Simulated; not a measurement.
**EuSn3: parallel and opposed starts**

Aim: find out whether EuSn3 carries moments, and which collinear order costs least.

Method: LDA with U = 6 eV on Eu f; plane-wave spin-polarised DFT, collinear, default PAW files, self-consistent single point.

Report form: the programs' logs are mostly left out.

In doubt: couplings from runs with rigid moments are approximate, which bears on exchange couplings and what follows from them.

**1. Starting point**

Symmetry: Pm-3m, No. 221, cubic system. The conventional cell has a = 4.764 Å, b = 4.764 Å, c = 4.764 Å, α = 90.00°, β = 90.00°, γ = 90.00°. Nearest to Eu lie 12 Sn at 3.37 Å. Nearest to Sn lie 4 Eu at 3.37 Å and 8 Sn at 3.37 Å. Farther neighbours are not listed.

Structure file:

```cif
data_structure
_symmetry_space_group_name_H-M 'P 1'
_symmetry_Int_Tables_number 1
_cell_length_a 4.7644
_cell_length_b 4.7644
_cell_length_c 4.7644
_cell_angle_alpha 90.000
_cell_angle_beta 90.000
_cell_angle_gamma 90.000
_cell_volume 108.15
loop_
_atom_site_label
_atom_site_type_symbol
_atom_site_fract_x
_atom_site_fract_y
_atom_site_fract_z
_atom_site_occupancy
Eu1 Eu 0.00000 0.00000 0.00000 1
Sn2 Sn 0.00000 0.50000 0.50000 1
Sn3 Sn 0.50000 0.50000 0.00000 1
Sn4 Sn 0.50000 0.00000 0.50000 1
```

**2. Start 1: ferro +**

The first start has every moment pointing the same way.

Input file input.yaml:

```yaml
crystal:
  lattice:
    - [4.7644144033, 0.0, 0.0]
    - [0.0, 4.7644144033, 0.0]
    - [0.0, 0.0, 4.7644144033]
  atoms:
    - { symbol: Eu, position: [0.0, 0.0, 0.0], spin: 7.0 }
    - { symbol: Sn, position: [0.0, 0.5, 0.5] }
    - { symbol: Sn, position: [0.5, 0.5, 0.0] }
    - { symbol: Sn, position: [0.5, 0.0, 0.5] }
magnetization:
  spin_polarized: true
kpoints:
  mp_grid: { grid: [8, 8, 8] }
hamiltonian:
  xc: lda
  hubbard:
    sites: [{ species: Eu, l: f, u_eff: 6.0 }]
    projectors: ortho-atomic
scf:
  occupations: { method: fermi_dirac, width: 0.1 }
  lower_state_search: "off"
checkpoint:
  write: ground.run
  compress: false
  write_wavefunctions: false
  write_every: 100000
```

Launch:

```
> dft run input.yaml --threads 4 --pin off --max-ram 8192MiB --backend cpu --events-out ev --progress --plain --runs-dir out
```

Elapsed: 5.8 s, on 4 threads of Arm Neoverse V2, shared host; peak memory 0.6 GiB; 21 s of CPU time.

Site moment by atom:

| atom | site moment (μB) |
| --- | --- |
| Eu1 | 6.91 |
| Sn2 | 0.00 |
| Sn3 | 0.00 |
| Sn4 | 0.00 |

The run ends ferromagnetic, with moments up to 6.91 μB.

**3. Start 2: antiferro q=(1/2,1/2,1/2) +−**

Wavevectors q are in fractions of the reciprocal vectors of the first cell as typed.

Now an order with opposed moments, at the same cutoff and smearing.

This order needs a doubled cell of 8 atoms.

input.yaml, the sections that differ from step 2:

```yaml
crystal:
  lattice:
    - [9.5288288066, 0.0, 0.0]
    - [4.7644144033, 4.7644144033, 0.0]
    - [4.7644144033, 0.0, 4.7644144033]
  atoms:
    - { symbol: Eu, position: [0.0, 0.0, 0.0], spin: 7.0 }
    - { symbol: Eu, position: [0.5, 0.0, 0.0], spin: -7.0 }
    - { symbol: Sn, position: [0.5, 0.5, 0.5] }
    - { symbol: Sn, position: [0.0, 0.5, 0.5] }
    - { symbol: Sn, position: [0.0, 0.5, 0.0] }
    - { symbol: Sn, position: [0.5, 0.5, 0.0] }
    - { symbol: Sn, position: [0.0, 0.0, 0.5] }
    - { symbol: Sn, position: [0.5, 0.0, 0.5] }
kpoints:
  mp_grid: { grid: [4, 8, 8] }
# magnetization, hamiltonian, scf, checkpoint: as in step 2
```

It took 9.4 s on 4 threads; peak memory 1.1 GiB; 37 s of CPU time.

Site moment by atom:

| atom | site moment (μB) |
| --- | --- |
| Eu1 | 6.92 |
| Eu2 | -6.92 |
| Sn3 | 0.00 |
| Sn4 | 0.00 |
| Sn5 | 0.00 |
| Sn6 | 0.00 |
| Sn7 | 0.00 |
| Sn8 | 0.00 |

The run ends antiferromagnetic, with moments up to 6.92 μB, 0.958 meV an atom below the first run in free energy.

**4. Order 3, typed as antiferro q=(0,1/2,1/2) +−**

A self-consistent run from these starting moments shows which magnetic state they lead to.

The cell is doubled to 8 atoms to hold this order.

This run holds the same structure in another cell (a 9.529 → 4.764 Å, b 6.738 → 9.529 Å, α 60.0 → 45.0°, β 45.0 → 90.0°, γ 45.0 → 90.0°).

input.yaml, the sections that differ from step 3:

```yaml
crystal:
  lattice:
    - [4.7644144033, 0.0, 0.0]
    - [0.0, 9.5288288066, 0.0]
    - [0.0, 4.7644144033, 4.7644144033]
  atoms:
    - { symbol: Eu, position: [0.0, 0.0, 0.0], spin: 7.0 }
    - { symbol: Eu, position: [0.0, 0.5, 0.0], spin: -7.0 }
    - { symbol: Sn, position: [0.0, 0.0, 0.5] }
    - { symbol: Sn, position: [0.0, 0.5, 0.5] }
    - { symbol: Sn, position: [0.5, 0.25, 0.0] }
    - { symbol: Sn, position: [0.5, 0.75, 0.0] }
    - { symbol: Sn, position: [0.5, 0.75, 0.5] }
    - { symbol: Sn, position: [0.5, 0.25, 0.5] }
kpoints:
  mp_grid: { grid: [8, 4, 8] }
# magnetization, hamiltonian, scf, checkpoint: as in step 3
```

The job ended after 24 s (4 threads; peak memory 1.6 GiB).

Site moment by atom:

| atom | site moment (μB) |
| --- | --- |
| Eu1 | 6.93 |
| Eu2 | -6.93 |
| Sn3 | 0.00 |
| Sn4 | 0.00 |
| Sn5 | 0.00 |
| Sn6 | 0.00 |
| Sn7 | 0.00 |
| Sn8 | 0.00 |

The run ends antiferromagnetic, with moments up to 6.93 μB, 2.42 meV an atom below the first run in free energy.

**5. Order 4, typed as antiferro q=(0,0,1/2) +−**

This order needs a doubled cell of 8 atoms.

This run holds the same structure in another cell (b 9.529 → 4.764 Å, c 6.738 → 9.529 Å, α 45.0 → 90.0°).

input.yaml, the sections that differ from step 4:

```yaml
crystal:
  lattice:
    - [4.7644144033, 0.0, 0.0]
    - [0.0, 4.7644144033, 0.0]
    - [0.0, 0.0, 9.5288288066]
  atoms:
    - { symbol: Eu, position: [0.0, 0.0, 0.0], spin: 7.0 }
    - { symbol: Eu, position: [0.0, 0.0, 0.5], spin: -7.0 }
    - { symbol: Sn, position: [0.0, 0.5, 0.25] }
    - { symbol: Sn, position: [0.0, 0.5, 0.75] }
    - { symbol: Sn, position: [0.5, 0.5, 0.0] }
    - { symbol: Sn, position: [0.5, 0.5, 0.5] }
    - { symbol: Sn, position: [0.5, 0.0, 0.25] }
    - { symbol: Sn, position: [0.5, 0.0, 0.75] }
kpoints:
  mp_grid: { grid: [8, 8, 4] }
# magnetization, hamiltonian, scf, checkpoint: as in step 4
```

Elapsed: 20 s, on 4 threads; peak memory 1.6 GiB; 78 s of CPU time.

The run ends antiferromagnetic, with moments up to 6.93 μB, 3.04 meV an atom below the first run in free energy.

**6. Energies of the orders**

Lowest of the starts tried; no proof of the ground state. Ranking, by row:

| typed order | final state | order kept | energy over the lowest (meV an atom) | energy (meV a magnetic atom) | largest moment (μB) | net moment (μB a cell) | atoms |
| --- | --- | --- | --- | --- | --- | --- | --- |
| antiferro q=(0,0,1/2) +- | antiferromagnetic | yes | 0 | 0 | 6.934 | 0 | 8 |
| antiferro q=(0,1/2,1/2) +- | antiferromagnetic | yes | 0.615 | 2.462 | 6.933 | 0 | 8 |
| antiferro q=(1/2,1/2,1/2) +- | antiferromagnetic | yes | 2.078 | 8.312 | 6.925 | 0 | 8 |
| ferro + | ferromagnetic | yes | 3.036 | 12.14 | 6.913 | 7.021 | 4 |

**7. Check by the couplings**

Couplings from a run on the lowest state (rigid moments), the nearest shells, then any above a tenth of the largest J:

| pair | distance (Å) | mean J (meV) | range within the shell (meV) |
| --- | --- | --- | --- |
| Eu–Eu | 4.76 | -0.0195 | 0.023 |
| Eu–Eu | 6.74 | -0.507 | 0.011 |
| Eu–Eu | 8.25 | -0.161 | 0 |
| Eu–Eu | 9.53 | -0.0252 | 0 |

With E = −Σ J e·e over ordered pairs, summed pair by pair out to 10.65 Å, the orders cost (meV a magnetic atom):

| typed order | self-consistent | from the couplings |
| --- | --- | --- |
| antiferro q=(0,0,1/2) +- | 0.0 | 0.0 |
| antiferro q=(0,1/2,1/2) +- | 2.5 | 2.3 |
| antiferro q=(1/2,1/2,1/2) +- | 8.3 | 7.5 |
| ferro + | 12.1 | 11.2 |

**8. Summary of results**

```json
{
  "lowest state found": "antiferromagnetic (typed antiferro q=(0,0,1/2) +−)",
  "largest site moment in that state": "6.93 μB",
  "net moment a cell in that state": "0 μB",
  "next state": "antiferromagnetic, 2.46 meV a magnetic atom higher"
}
```

**Reading.** Of the runs that finished, the antiferromagnetic state from the start «antiferro q=(0,0,1/2) +−» lies lowest, with moments up to 6.93 μB, 2.5 meV a magnetic atom below the next, another antiferromagnetic state. The moments on Eu change by no more than 1 % between the orders, so they keep their size. The couplings rank the orders as the self-consistent runs do; the largest miss is 0.981 meV, on an order at 12.1 meV.

**Limits.** Only free energies at a smearing of 0.1 eV are compared; with states at the Fermi level the differences shift at zero width. Only 4 distinct end states were reached, which is no proof of the ground state: further patterns and wavevectors are not in the ranking. The cell is a computed entry of a database, at its computed volume; whether it is the phase that this substance takes at low temperature was not checked, so the results belong to this structure alone. The program's own search for lower states was off in the run that this rests on. The 4f shell is half filled, so it carries no orbital moment to first order.

[Logs and program files are shortened in this print: banners, set-up blocks, solver, clock and traceback lines can be left out without a mark of their own.]

[Logs are printed without paths, hosts, clocks, repeated set-up lines and the standing remarks that a program may print on its own settings, such as how far it seeks lower states.]

[Hosts, paths, dates, database ids (printed as entryN), source tags and the programs' standing remarks are cut or masked in the printed files.]

[Where a cell is said to come from a database of computed structures, the database is the Materials Project.]
